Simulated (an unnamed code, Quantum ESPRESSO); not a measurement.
# Quantum ESPRESSO and the unnamed code on the carriers of MgS, part 2 of 4

Aim: do two plane-wave programs agree on the gap, masses and deformation potentials of MgS?

Quantum ESPRESSO 7.5 and the unnamed code; DFT LDA, scalar-relativistic, plane waves, GBRV ultrasoft pseudopotentials (the session's first sound run).

So far, gap on the ground-state mesh (eV): step 2 (ground state, Quantum ESPRESSO) 3.35.

## Step 3: Bands over the whole zone, Quantum ESPRESSO

Transport needs the bands over the whole zone. They are solved at fixed density on 18×18×10 points, with empty bands.

Input file nscf.in:

```
 &control
  verbosity = 'high'
    calculation='nscf',
    prefix='x',
    outdir='./tmp',
    pseudo_dir='./pseudo',
 /
 &system
  nbnd = 26
    ibrav=0,
    nat=4,
    ntyp=2,
    ecutwfc=45.0,
    ecutrho=270.0,
    occupations='fixed',
 /
 &electrons
  diago_full_acc = .true.
  diago_thr_init = 1.0d-9
    conv_thr=1.0d-12,
    mixing_beta=0.7,
    electron_maxstep=100,
 /
ATOMIC_SPECIES
 Mg     24.3050  Mg.upf
 S      32.0600  S.upf
CELL_PARAMETERS angstrom
     3.984064570    0.000000000    0.000000000
    -1.992032285    3.450301127    0.000000000
     0.000000000    0.000000000    6.356290860
ATOMIC_POSITIONS crystal
 Mg     0.666666667   0.333333333   0.496539184
 Mg     0.333333333   0.666666667   0.996539184
 S      0.333333333   0.666666667   0.378459815
 S      0.666666667   0.333333333   0.878459816
K_POINTS automatic
 18 18 10 0 0 0
```

Run with:

```sh
$ OMP_NUM_THREADS=1 mpirun -n 4 pw.x -nk 4 -in nscf.in > nscf.out
```

Log:

```text
[banner, memory and clock lines left out]
Program PWSCF v.7.5

     Atomic positions and unit cell read from directory:
     ./tmp/x.save/

     Message from routine setup:
     using ibrav=0 with symmetry is DISCOURAGED, use correct ibrav instead

     G-vector sticks info

     bravais-lattice index     =            0
     lattice parameter (alat)  =       7.5288  a.u.
     unit-cell volume          =     589.6356 (a.u.)^3
     number of atoms/cell      =            4
     number of atomic types    =            2
     number of electrons       =        32.00
     number of Kohn-Sham states=           26
     kinetic-energy cutoff     =      45.0000  Ry
     charge density cutoff     =     270.0000  Ry
     Exchange-correlation=  SLA  PZ   NOGX NOGC
                           (   1   1   0   0   0   0   0)

     celldm(1)=   7.528791  celldm(2)=   0.000000  celldm(3)=   0.000000
     celldm(4)=   0.000000  celldm(5)=   0.000000  celldm(6)=   0.000000

     crystal axes: (cart. coord. in units of alat)
               a(1) = (   1.000000   0.000000   0.000000 )
               a(2) = (  -0.500000   0.866025   0.000000 )
               a(3) = (   0.000000   0.000000   1.595429 )

     reciprocal axes: (cart. coord. in units 2 pi/alat)
               b(1) = (  1.000000  0.577350 -0.000000 )
               b(2) = (  0.000000  1.154701  0.000000 )
               b(3) = (  0.000000 -0.000000  0.626791 )

     PseudoPot. # 1 for Mg read from file:
     ./pseudo/Mg.upf
     Pseudo is Ultrasoft, Zval = 10.0
     Using radial grid of  821 points,  7 beta functions with:
                l(1) =   0
                l(2) =   0
                l(3) =   0
                l(4) =   1
                l(5) =   1
                l(6) =   2
                l(7) =   2
     Q(r) pseudized with  8 coefficients,  rinner =    1.200   1.200   1.200
                                                       1.200   1.200

     PseudoPot. # 2 for S  read from file:
     ./pseudo/S.upf
     Pseudo is Ultrasoft + core correction, Zval =  6.0
     Using radial grid of  907 points,  6 beta functions with:
                l(1) =   0
                l(2) =   0
                l(3) =   1
                l(4) =   1
                l(5) =   2
                l(6) =   2
     Q(r) pseudized with  8 coefficients,  rinner =    1.300   1.300   1.300
                                                       1.300   1.300

     atomic species   valence    mass     pseudopotential
     Mg               10.00    24.30500     Mg( 1.00)
     S                 6.00    32.06000     S ( 1.00)

     12 Sym. Ops. (no inversion) found ( 6 have fractional translation)

   Cartesian axes

     site n.     atom                  positions (alat units)
         1        Mg     tau(   1) = (   0.5000000   0.2886751   0.7921929  )
         2        Mg     tau(   2) = (  -0.0000000   0.5773503   1.5899072  )
         3        S      tau(   3) = (  -0.0000000   0.5773503   0.6038056  )
         4        S      tau(   4) = (   0.5000000   0.2886751   1.4015200  )

   Crystallographic axes

     site n.     atom                  positions (cryst. coord.)
         1        Mg     tau(   1) = (  0.6666667  0.3333333  0.4965392  )
         2        Mg     tau(   2) = (  0.3333333  0.6666667  0.9965392  )
         3        S      tau(   3) = (  0.3333333  0.6666667  0.3784598  )
         4        S      tau(   4) = (  0.6666667  0.3333333  0.8784598  )

     number of k points=   222
                       cart. coord. in units 2pi/alat
        k(    1) = (   0.0000000   0.0000000   0.0000000), wk =   0.0006173
        k(    2) = (   0.0000000   0.0000000   0.0626791), wk =   0.0012346
        k(    3) = (   0.0000000   0.0000000   0.1253582), wk =   0.0012346
        k(    4) = (   0.0000000   0.0000000   0.1880372), wk =   0.0012346
        k(    5) = (   0.0000000   0.0000000   0.2507163), wk =   0.0012346
        k(    6) = (   0.0000000   0.0000000  -0.3133954), wk =   0.0006173
        [...]

                       cryst. coord.
        k(    1) = (   0.0000000   0.0000000   0.0000000), wk =   0.0006173
        k(    2) = (   0.0000000   0.0000000   0.1000000), wk =   0.0012346
        k(    3) = (   0.0000000   0.0000000   0.2000000), wk =   0.0012346
        k(    4) = (   0.0000000   0.0000000   0.3000000), wk =   0.0012346
        k(    5) = (   0.0000000   0.0000000   0.4000000), wk =   0.0012346
        k(    6) = (   0.0000000   0.0000000  -0.5000000), wk =   0.0006173
        [...]

     Dense  grid:    44151 G-vectors     FFT dimensions: (  40,  40,  64)

     Smooth grid:    24045 G-vectors     FFT dimensions: (  36,  36,  54)

     The potential is recalculated from file :
     ./tmp/x.save/charge-density

     Starting wfcs are   18 randomized atomic wfcs +    8 random wfcs

     Band Structure Calculation
     Davidson diagonalization with overlap

     Computing kpt #:     1  of    56 on this pool

     Computing kpt #:     2  of    56 on this pool

     Computing kpt #:     3  of    56 on this pool

     Computing kpt #:     4  of    56 on this pool

     Computing kpt #:     5  of    56 on this pool

     Computing kpt #:     6  of    56 on this pool

     Computing kpt #:     7  of    56 on this pool

     Computing kpt #:     8  of    56 on this pool

     Computing kpt #:     9  of    56 on this pool

     Computing kpt #:    10  of    56 on this pool

     Computing kpt #:    11  of    56 on this pool

     Computing kpt #:    12  of    56 on this pool

     Computing kpt #:    13  of    56 on this pool

     Computing kpt #:    14  of    56 on this pool

     Computing kpt #:    15  of    56 on this pool

     Computing kpt #:    16  of    56 on this pool

[...]
Computing kpt #:    49  of    56 on this pool

     Computing kpt #:    50  of    56 on this pool

     Computing kpt #:    51  of    56 on this pool

     Computing kpt #:    52  of    56 on this pool

     Computing kpt #:    53  of    56 on this pool

     Computing kpt #:    54  of    56 on this pool

     Computing kpt #:    55  of    56 on this pool

     Computing kpt #:    56  of    56 on this pool

     ethr =  1.00E-09,  avg # of iterations = 41.1

     End of band structure calculation

          k = 0.0000 0.0000 0.0000 (  2941 PWs)   bands (ev):

   -69.8542 -69.8540 -37.2977 -37.2942 -37.2929 -37.2929 -37.2922 -37.2922
    -8.2787  -7.4652  -0.1944   2.6467   2.6467   3.0877   3.0877   3.2325
     6.5810   7.7964  10.5917  10.5917  11.3455  11.6515  11.6515  12.3298
    12.4076  12.4076

          k = 0.0000 0.0000 0.0627 (  2971 PWs)   bands (ev):

   -69.8542 -69.8541 -37.2976 -37.2943 -37.2929 -37.2929 -37.2923 -37.2923
    -8.2618  -7.4891  -0.1309   2.6567   2.6567   3.0762   3.0762   3.0843
     6.7253   7.8238  10.5762  10.5762  11.2639  11.5726  11.5726  12.2057
    12.5215  12.5215

          k = 0.0000 0.0000 0.1254 (  2978 PWs)   bands (ev):

   -69.8542 -69.8541 -37.2974 -37.2946 -37.2928 -37.2928 -37.2923 -37.2923
    -8.2121  -7.5571   0.0548   2.6862   2.6862   2.7082   3.0428   3.0428
     7.0817   7.8998  10.5515  10.5515  11.0603  11.3775  11.3775  11.8835
    12.8383  12.8383

          k = 0.0000 0.0000 0.1880 (  2954 PWs)   bands (ev):

   -69.8541 -69.8541 -37.2970 -37.2950 -37.2927 -37.2927 -37.2924 -37.2924
    -8.1327  -7.6588   0.3503   2.2204   2.7326   2.7326   2.9916   2.9916
     7.5076   8.0029  10.5562  10.5562  10.8336  11.1406  11.1406  11.4658
    13.3091  13.3091

     [... levels at further points cut ...]
          k = 0.3333 0.5774-0.3134 (  3024 PWs)   bands (ev):

   -69.8540 -69.8540 -37.2964 -37.2964 -37.2940 -37.2940 -37.2939 -37.2939
    -7.3273  -7.3273   0.2747   0.2747   1.0991   1.0991   2.6867   2.6867
     8.8814   8.8814   9.4472   9.4472  11.6430  11.6430  12.4031  12.4031
    13.9309  13.9309

     highest occupied, lowest unoccupied level (ev):     3.2325    6.5810

     XML data file, pseudopotentials, collected wavefunctions
```

Numbers from this step:

```
gap on the band mesh : 3.349 eV
```

## Step 4: Effective masses, Quantum ESPRESSO

The curvature is taken from levels at small steps around each extremum, in 13 directions and at two step lengths.

bands.in, as its differences from nscf.in of step 3:

```diff
@@ -2,3 +2,3 @@
   verbosity = 'high'
-    calculation='nscf',
+    calculation='bands',
     prefix='x',
@@ -35,3 +35,12 @@
  S      0.666666667   0.333333333   0.878459816
-K_POINTS automatic
- 18 18 10 0 0 0
+K_POINTS crystal
+ 159
+   0.000000000  0.000000000  0.000000000 1
+   0.005072669 -0.002536334  0.000000000 1
+   0.000000000  0.004393060  0.000000000 1
+   0.000000000  0.000000000  0.008093081 1
+   0.003586918  0.001312903  0.000000000 1
+   0.003586918 -0.004899822  0.000000000 1
+   0.003586918 -0.001793459  0.005722672 1
+   0.003586918 -0.001793459 -0.005722672 1
+      [... 151 more points cut here ...]
```

Run with:

```sh
$ OMP_NUM_THREADS=1 mpirun -n 4 pw.x -nk 4 -in bands.in > bands.out
```

Log:

```text
[banner, memory and clock lines left out]
Program PWSCF v.7.5

     Atomic positions and unit cell read from directory:
     ./tmp/x.save/

     Message from routine setup:
     using ibrav=0 with symmetry is DISCOURAGED, use correct ibrav instead

     G-vector sticks info

     bravais-lattice index     =            0
     lattice parameter (alat)  =       7.5288  a.u.
     unit-cell volume          =     589.6356 (a.u.)^3
     number of atoms/cell      =            4
     number of atomic types    =            2
     number of electrons       =        32.00
     number of Kohn-Sham states=           26
     kinetic-energy cutoff     =      45.0000  Ry
     charge density cutoff     =     270.0000  Ry
     Exchange-correlation=  SLA  PZ   NOGX NOGC
                           (   1   1   0   0   0   0   0)

     celldm(1)=   7.528791  celldm(2)=   0.000000  celldm(3)=   0.000000
     celldm(4)=   0.000000  celldm(5)=   0.000000  celldm(6)=   0.000000

     crystal axes: (cart. coord. in units of alat)
               a(1) = (   1.000000   0.000000   0.000000 )
               a(2) = (  -0.500000   0.866025   0.000000 )
               a(3) = (   0.000000   0.000000   1.595429 )

     reciprocal axes: (cart. coord. in units 2 pi/alat)
               b(1) = (  1.000000  0.577350 -0.000000 )
               b(2) = (  0.000000  1.154701  0.000000 )
               b(3) = (  0.000000 -0.000000  0.626791 )

     PseudoPot. # 1 for Mg read from file:
     ./pseudo/Mg.upf
     Pseudo is Ultrasoft, Zval = 10.0
     Using radial grid of  821 points,  7 beta functions with:
                l(1) =   0
                l(2) =   0
                l(3) =   0
                l(4) =   1
                l(5) =   1
                l(6) =   2
                l(7) =   2
     Q(r) pseudized with  8 coefficients,  rinner =    1.200   1.200   1.200
                                                       1.200   1.200

     PseudoPot. # 2 for S  read from file:
     ./pseudo/S.upf
     Pseudo is Ultrasoft + core correction, Zval =  6.0
     Using radial grid of  907 points,  6 beta functions with:
                l(1) =   0
                l(2) =   0
                l(3) =   1
                l(4) =   1
                l(5) =   2
                l(6) =   2
     Q(r) pseudized with  8 coefficients,  rinner =    1.300   1.300   1.300
                                                       1.300   1.300

     atomic species   valence    mass     pseudopotential
     Mg               10.00    24.30500     Mg( 1.00)
     S                 6.00    32.06000     S ( 1.00)

     12 Sym. Ops. (no inversion) found ( 6 have fractional translation)

   Cartesian axes

     site n.     atom                  positions (alat units)
         1        Mg     tau(   1) = (   0.5000000   0.2886751   0.7921929  )
         2        Mg     tau(   2) = (  -0.0000000   0.5773503   1.5899072  )
         3        S      tau(   3) = (  -0.0000000   0.5773503   0.6038056  )
         4        S      tau(   4) = (   0.5000000   0.2886751   1.4015200  )

   Crystallographic axes

     site n.     atom                  positions (cryst. coord.)
         1        Mg     tau(   1) = (  0.6666667  0.3333333  0.4965392  )
         2        Mg     tau(   2) = (  0.3333333  0.6666667  0.9965392  )
         3        S      tau(   3) = (  0.3333333  0.6666667  0.3784598  )
         4        S      tau(   4) = (  0.6666667  0.3333333  0.8784598  )

     number of k points=   159
                       cart. coord. in units 2pi/alat
        k(    1) = (   0.0000000   0.0000000   0.0000000), wk =   0.0125786
        k(    2) = (   0.0050727   0.0000000   0.0000000), wk =   0.0125786
        k(    3) = (   0.0000000   0.0050727   0.0000000), wk =   0.0125786
        k(    4) = (   0.0000000   0.0000000   0.0050727), wk =   0.0125786
        k(    5) = (   0.0035869   0.0035869   0.0000000), wk =   0.0125786
        k(    6) = (   0.0035869  -0.0035869   0.0000000), wk =   0.0125786
        [...]

                       cryst. coord.
        k(    1) = (   0.0000000   0.0000000   0.0000000), wk =   0.0125786
        k(    2) = (   0.0050727  -0.0025363   0.0000000), wk =   0.0125786
        k(    3) = (   0.0000000   0.0043931   0.0000000), wk =   0.0125786
        k(    4) = (   0.0000000   0.0000000   0.0080931), wk =   0.0125786
        k(    5) = (   0.0035869   0.0013129   0.0000000), wk =   0.0125786
        k(    6) = (   0.0035869  -0.0048998   0.0000000), wk =   0.0125786
        [...]

     Dense  grid:    44151 G-vectors     FFT dimensions: (  40,  40,  64)

     Smooth grid:    24045 G-vectors     FFT dimensions: (  36,  36,  54)

     The potential is recalculated from file :
     ./tmp/x.save/charge-density

     Starting wfcs are   18 randomized atomic wfcs +    8 random wfcs

     Band Structure Calculation
     Davidson diagonalization with overlap

     Computing kpt #:     1  of    40 on this pool

     Computing kpt #:     2  of    40 on this pool

     Computing kpt #:     3  of    40 on this pool

     Computing kpt #:     4  of    40 on this pool

     Computing kpt #:     5  of    40 on this pool

     Computing kpt #:     6  of    40 on this pool

     Computing kpt #:     7  of    40 on this pool

     Computing kpt #:     8  of    40 on this pool

     Computing kpt #:     9  of    40 on this pool

     Computing kpt #:    10  of    40 on this pool

     Computing kpt #:    11  of    40 on this pool

     Computing kpt #:    12  of    40 on this pool

     Computing kpt #:    13  of    40 on this pool

     Computing kpt #:    14  of    40 on this pool

     Computing kpt #:    15  of    40 on this pool

     Computing kpt #:    16  of    40 on this pool

[...]
Computing kpt #:    33  of    40 on this pool

     Computing kpt #:    34  of    40 on this pool

     Computing kpt #:    35  of    40 on this pool

     Computing kpt #:    36  of    40 on this pool

     Computing kpt #:    37  of    40 on this pool

     Computing kpt #:    38  of    40 on this pool

     Computing kpt #:    39  of    40 on this pool

     Computing kpt #:    40  of    40 on this pool

     ethr =  1.00E-09,  avg # of iterations = 44.5

     End of band structure calculation

          k = 0.0000 0.0000 0.0000 (  2941 PWs)   bands (ev):

   -69.8542 -69.8540 -37.2977 -37.2942 -37.2929 -37.2929 -37.2922 -37.2922
    -8.2787  -7.4652  -0.1944   2.6467   2.6467   3.0877   3.0877   3.2325
     6.5810   7.7964  10.5917  10.5917  11.3455  11.6515  11.6515  12.3298
    12.4076  12.4076

          k = 0.0051 0.0000 0.0000 (  2953 PWs)   bands (ev):

   -69.8542 -69.8540 -37.2977 -37.2942 -37.2929 -37.2929 -37.2922 -37.2922
    -8.2786  -7.4651  -0.1942   2.6459   2.6465   3.0869   3.0877   3.2324
     6.5820   7.7972  10.5909  10.5922  11.3459  11.6506  11.6520  12.3290
    12.4060  12.4069

          k = 0.0000 0.0051 0.0000 (  2949 PWs)   bands (ev):

   -69.8542 -69.8540 -37.2977 -37.2942 -37.2929 -37.2929 -37.2922 -37.2922
    -8.2786  -7.4651  -0.1942   2.6459   2.6465   3.0869   3.0877   3.2324
     6.5820   7.7972  10.5909  10.5922  11.3459  11.6506  11.6520  12.3290
    12.4060  12.4069

          k = 0.0000 0.0000 0.0051 (  2953 PWs)   bands (ev):

   -69.8542 -69.8540 -37.2977 -37.2942 -37.2929 -37.2929 -37.2922 -37.2922
    -8.2785  -7.4653  -0.1940   2.6467   2.6467   3.0876   3.0876   3.2315
     6.5820   7.7966  10.5916  10.5916  11.3449  11.6509  11.6509  12.3290
    12.4083  12.4083

     [... levels at further points cut ...]
          k = 0.0110-0.0110-0.0110 (  2953 PWs)   bands (ev):

   -69.8542 -69.8540 -37.2977 -37.2942 -37.2929 -37.2929 -37.2922 -37.2922
    -8.2771  -7.4654  -0.1909   2.6403   2.6452   3.0794   3.0870   3.2272
     6.5947   7.8048  10.5832  10.5955  11.3470  11.6410  11.6533  12.3181
    12.3974  12.4053

     XML data file, pseudopotentials, collected wavefunctions
```

This step gave:

- gap: 3.349 eV
- least direct gap at the extrema: 3.349 eV

Principal masses from central differences at 0.008 and 0.03 1/Å; none where several bands meet, where no mass tensor could be fitted or where the gap at the point is too small for a parabola; 0.04 and 0.08 1/Å away from Γ, extrapolated to zero step, since the plane-wave count jumps with k. Band extrema:

| band | point | k1 | k2 | k3 | valleys in the zone | degeneracy | E - E_VBM (eV) | direct gap there (eV) | m1 (m_e) | m2 (m_e) | m3 (m_e) | DOS mass of one valley (m_e) | conductivity mass (m_e) | non-parabolicity (1/eV) |
| --- | --- | --- | --- | --- | --- | --- | --- | --- | --- | --- | --- | --- | --- | --- |
| conduction | Γ | 0 | 0 | 0 | 1 | 1 | 3.349 | 3.349 | 0.244 | 0.253 | 0.253 | 0.25 | 0.25 | - |
| conduction | (0,-0.5,0.34) | 0 | 0.5 | 0.3412 | 6 | 1 | 4.222 | 4.905 | 0.353 | 0.39 | 0.971 | 0.511 | 0.467 | - |
| valence | Γ | 0 | 0 | 0 | 1 | 1 | 0 | 3.349 | 0.24 | 3.46 | 3.46 | 1.42 | 0.632 | - |

Cartesian directions of the cell. Directional masses, by row:

| band | point | branch from the edge | offset from the edge (eV) | m along 100 (m_e) | m along 010 (m_e) | m along 001 (m_e) | m along 110 (m_e) | m along 101 (m_e) | m along 011 (m_e) | m along 111 (m_e) |
| --- | --- | --- | --- | --- | --- | --- | --- | --- | --- | --- |
| conduction | Γ | 1 | 0 | 0.253 | 0.253 | 0.244 | 0.253 | 0.248 | 0.248 | 0.25 |
| conduction | (0,-0.5,0.34) | 1 | 0 | 0.39 | 0.971 | 0.353 | 0.556 | 0.371 | 0.518 | 0.467 |
| valence | Γ | 1 | 0 | 3.26 | 3.26 | 0.239 | 3.26 | 0.446 | 0.446 | 0.647 |

The refined gap is 3.349 eV, within a few meV of the value on the ground-state mesh.

(Part 2 of 4 ends here.)

[Launcher and loader lines and one remark on files are left out of these logs.]

[Logs are printed without paths, hosts, clocks, repeated set-up lines and the standing remarks that a program may print on its own settings, such as how far it seeks lower states.]

[Hosts, paths, dates, database ids (printed as entryN), source tags and the programs' standing remarks are cut or masked in the printed files.]
